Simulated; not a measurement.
# Band gap of CdGa2Se4 (I-4) from density functionals to GW, part 2 of 2

What gap does each level of theory give for CdGa2Se4 (I-4), and in what time?

Density functionals, hybrids and G0W0, plane waves, PAW. Known limits of the many-body steps: finite bands, screening cutoff and k mesh; no spin-orbit coupling in G0W0; d shells not analysed.

So far. Step 4 (HSE06 on the 4×4×4 mesh): Over mesh and listed points the gap is 2.460 eV, direct, at k = Γ. HSE06 against LDA: 2.460 − 1.287 = +1.173 eV. The runs also differ in mesh (6×6×6 and 4×4×4), so how much of this comes from the functional alone is not known. Step 5 (G0W0@LDA, 4×4×4 mesh, 970 empty bands, screening to 180 …): Over 12 of 14 irreducible mesh points the G0W0 gap is 2.353 eV, direct, at k = Γ. The LDA gap of this run on the mesh is 1.287 eV.

In doubt: masses and optical values from hybrid runs of this build are listed as unsure (step 6), which bears on the screening that GW takes from such a start.

## (6) G0W0@HSE06, 4×4×4 mesh, 450 empty bands, screening to 108 eV, PAW set soft_1 files

This step: G0W0 on HSE06, plane waves, PAW; PAW set soft_1.

input.yaml

```yaml
crystal:
  lattice:
    - [-2.8715, 2.8715, 5.365]
    - [2.8715, -2.8715, 5.365]
    - [2.8715, 2.8715, -5.365]
  atoms:
    - { symbol: Cd, position: [0.0, 0.0, 0.0] }
    - { symbol: Ga, position: [0.75, 0.25, 0.5] }
    - { symbol: Ga, position: [0.5, 0.5, 0.0] }
    - { symbol: Se, position: [0.3968223944, 0.4127217193, 0.5321185268] }
    - { symbol: Se, position: [0.5872782807, 0.1193968075, -0.0158993249] }
    - { symbol: Se, position: [0.8806031925, 0.8647038676, 0.4678814732] }
    - { symbol: Se, position: [0.1352961324, 0.6031776056, 1.0158993249] }
kpoints:
  mp_grid: { grid: [4, 4, 4] }
hamiltonian:
  xc: hse06
  pseudopotentials: { kind: paw, paw: { folder: soft_1 } }
scf:
  occupations: { method: fixed }
gw:
  n_empty_bands: 450
  ecut_chi: 108
  qp_bands: [v2, c2]
  qp_kpoints: band_edges
  screening: { model: contour_deformation }
```

Launch:

```
dft run input.yaml --threads 24 --pin off --max-ram 82944MiB --backend cuda --events-out ev --progress --plain --runs-dir out --devices 1 --max-vram 78GiB
```

Numbers of over 12 decimals in the logs are rounded to 6 here.

The log of the run:

```text
GPUs: using 1 of 1 available (devices: 1).
[...]
Crystal: 7 atoms, lattice volume = 176.949 Å³
Basis set: ecut = 420 eV, 3457 PW (Γ)
Bands: 66, of which v1, the nominal top of the filled ones, is band 55 counted from 1 (54 counted from 0)
Symmetry: 4 space group operations
[...]
k-points: 14 of 64 (time reversal used)
[...]
1    55      5.9900   -18.3296     1.6463   -16.3865  0.7908     5.6923     5.6932  root
     1    56     10.0898   -10.4462    -3.6457   -14.3693  0.8050    10.3680    10.3673  root
     1    57     10.2395    -7.7683    -3.6403   -11.5312  0.8159    10.3623    10.3621  root
[...]
13    54      5.2458   -17.4874     1.9267   -15.2343  0.7818     4.9180     4.9195  root
    13    55      5.2458   -17.4874     1.9267   -15.2343  0.7818     4.9180     4.9195  root
    13    56      9.6951    -8.6189    -3.5417   -12.3552  0.8147     9.8899     9.8896  root
    13    57      9.8743    -9.0097    -3.5775   -12.8176  0.8115    10.1052    10.1047  root
```

The job ended after 53 s (1 × NVIDIA GB200 (shared by 2 runs) with 24 threads of Arm Neoverse V2, shared host; peak memory 2.7 GiB).

This step gave:

```
bands summed                                    : 505
RPA ε∞ on this mesh (eigenvalues)               : 5.482, 5.492, 5.492
plane waves in the screening matrix             : 437
G0W0 gap over the corrected points              : 2.943 eV
k of the valence top                            : 0, 0, 0
k of the conduction bottom                      : 0, 0, 0
starting gap on the mesh                        : 2.460 eV
Z at the valence top                            : 0.7936
Z at the conduction bottom                      : 0.8187
least direct G0W0 gap over the corrected points : 2.943 eV
```

Over 12 of 14 irreducible mesh points the G0W0 gap is 2.943 eV, direct, at k = Γ. The HSE06 gap of this run on the mesh is 2.460 eV. The two states that bound the G0W0 gap lie that far apart at the start, so the correction of the gap is 2.943 − 2.460 = +0.483 eV. G0W0@HSE06 against G0W0@LDA with 505 bands (a further run, in the table below): 2.943 − 2.346 = +0.597 eV, with the same mesh, files and cutoffs, and both edges at the same k points.

## (7) Gap and time by level

Each gap is the least one over the points named; times are wall times on shared hosts, not benchmarks. A G0W0 time includes the run's own self-consistent start. Runs with listed points see these and the mesh alone, so an edge that moves elsewhere is missed. Rows marked * are further runs, not shown as steps, whose inputs differ from the G0W0 step on the same start in the columns given; solver thresholds can differ too.

| level | mesh | files, cutoff | bands summed, screening | points | gap (eV) | valence top | conduction bottom | least direct gap (eV) | time |
| --- | --- | --- | --- | --- | --- | --- | --- | --- | --- |
| LDA | 6×6×6 | soft_1 PAW, 420 eV | - | mesh and path | 1.287 | Γ | Γ | 1.287 | 1.8 s |
| LDA+SOC | 6×6×6 | soft_1 PAW, 420 eV | - | mesh and listed points | 1.150 | Γ | Γ | 1.150 | 3.3 s |
| HSE06 | 4×4×4 | soft_1 PAW, 420 eV | - | mesh and listed points | 2.460 | Γ | Γ | 2.460 | 9.9 s |
| G0W0@LDA* | 4×4×4 | soft_1 PAW, 420 eV | 214, 54 eV | 12 of 14 irreducible mesh points | 2.283 | Γ | Γ | 2.283 | 8.5 s |
| G0W0@LDA* | 4×4×4 | soft_1 PAW, 420 eV | 505, 108 eV | 12 of 14 irreducible mesh points | 2.346 | Γ | Γ | 2.346 | 26 s |
| G0W0@LDA | 4×4×4 | soft_1 PAW, 420 eV | 1025, 180 eV | 12 of 14 irreducible mesh points | 2.353 | Γ | Γ | 2.353 | 1.9 min |
| G0W0@HSE06 | 4×4×4 | soft_1 PAW, 420 eV | 505, 108 eV | 12 of 14 irreducible mesh points | 2.943 | Γ | Γ | 2.943 | 53 s |

## (8) What came out

| Quantity | Value |
| --- | --- |
| LDA, over mesh and path | 1.287 eV |
| LDA+SOC, over mesh and listed points | 1.150 eV |
| HSE06, over mesh and listed points | 2.460 eV |
| G0W0@LDA (1025 bands, 4×4×4), over 12 of 14 irreducible mesh points | 2.353 eV |
| G0W0@HSE06, over 12 of 14 irreducible mesh points | 2.943 eV |
| known limits | finite bands, screening cutoff and k mesh; no spin-orbit coupling in G0W0; d shells not analysed |

What this shows: The rows run from 1.150 eV (LDA+SOC) to 2.943 eV (G0W0@HSE06). They differ in mesh, bands and screening cutoff of G0W0 and the points over which the gap was sought as well as in level, so only pairs that share these are like for like. LDA+SOC against LDA: 1.150 − 1.287 = −0.137 eV, with the same mesh, set of files (read in its fully relativistic form for the spin-orbit run) and cutoff, and both edges at the same k points. The spin-orbit run sees mesh and listed points alone, so its gap is an upper bound: the coupling can move an edge off these points, the more so as this crystal has no centre of inversion, and the change over the zone, its sign included where it is small, is not known. G0W0@HSE06 against G0W0@LDA with 505 bands: 2.943 − 2.346 = +0.597 eV, with the same mesh, files and cutoffs, and both edges at the same k points. G0W0@LDA (1025 bands, 4×4×4) moves the gap of its own start on the mesh by 2.353 − 1.287 = +1.066 eV, between the same two levels. Both edges that LDA shows over mesh and path lie at k points where levels were corrected. Levels at other points were not corrected, so a lower G0W0 gap elsewhere in the zone is not ruled out. G0W0@HSE06 moves the gap of its own start on the mesh by 2.943 − 2.460 = +0.483 eV, between the same two levels. Both edges that HSE06 shows over mesh and listed points lie at k points where levels were corrected. Levels at other points were not corrected, so a lower G0W0 gap elsewhere in the zone is not ruled out. What spin-orbit coupling does to the G0W0 levels was not computed, so no sum with the G0W0 gap is formed. For G0W0@LDA: from 214 bands and 54 eV to 1025 bands and 180 eV the gap moves by 2.353 − 2.283 = +0.070 eV (rung by rung 2.283, 2.346, 2.353 eV); bands and screening cutoff rise together, so their parts are not told apart. A line in one over the bands through the two highest rungs gives 2.353 + (2.353 − 2.346) × 505 / (1025 − 505) = 2.360 eV, and through the pair below 2.346 + (2.346 − 2.283) × 214 / (505 − 214) = 2.392 eV. From the gaps as printed the two differ by 0.032 eV, at the edge of the 0.030 eV asked, so no limit is taken and it is not known. The other G0W0 rows are shown at one basis each (505 bands), so their distance from the limit is not known here. The G0W0 runs are scalar-relativistic. One-shot GW is known to converge slowly in bands for compounds with shallow d shells. The cell holds Cd and Ga; the filling of the d shell and its place against the gap were not analysed here. No pair of G0W0 runs that differ in the mesh alone is shown (4×4×4 is a supercell whose nearest images lie 23 Å apart), so the error from the mesh is not known here. G0W0 is shown with one set of atomic data (soft_1 PAW), so the error from the files is not known here.

[Paths, hosts, dates, memory and timing lines, banners, echoed tables and standing remarks are left out of the program output.]

[Logs are printed without paths, hosts, clocks, repeated set-up lines and the standing remarks that a program may print on its own settings, such as how far it seeks lower states.]

[Runs of the session that timed out or met a known fault of the program may be left out.]

[Cells called generated may have been cut or substituted from an entry of the Crystallography Open Database or the Materials Project.]

[Hosts, paths, dates, database ids (printed as entryN), source tags and the programs' standing remarks are cut or masked in the printed files.]

[Where an RPA ε∞ is given, it is that of the G0W0 mesh and is not shown converged in it. Names of k-points follow the symmetry that the program found, which can be lower than the space group named. Band edges on a path are those of the sampled points; other points can move an edge, and change direct to indirect where valleys lie close.]

[Hybrid gaps are those of their k-mesh and are not shown converged in it.]
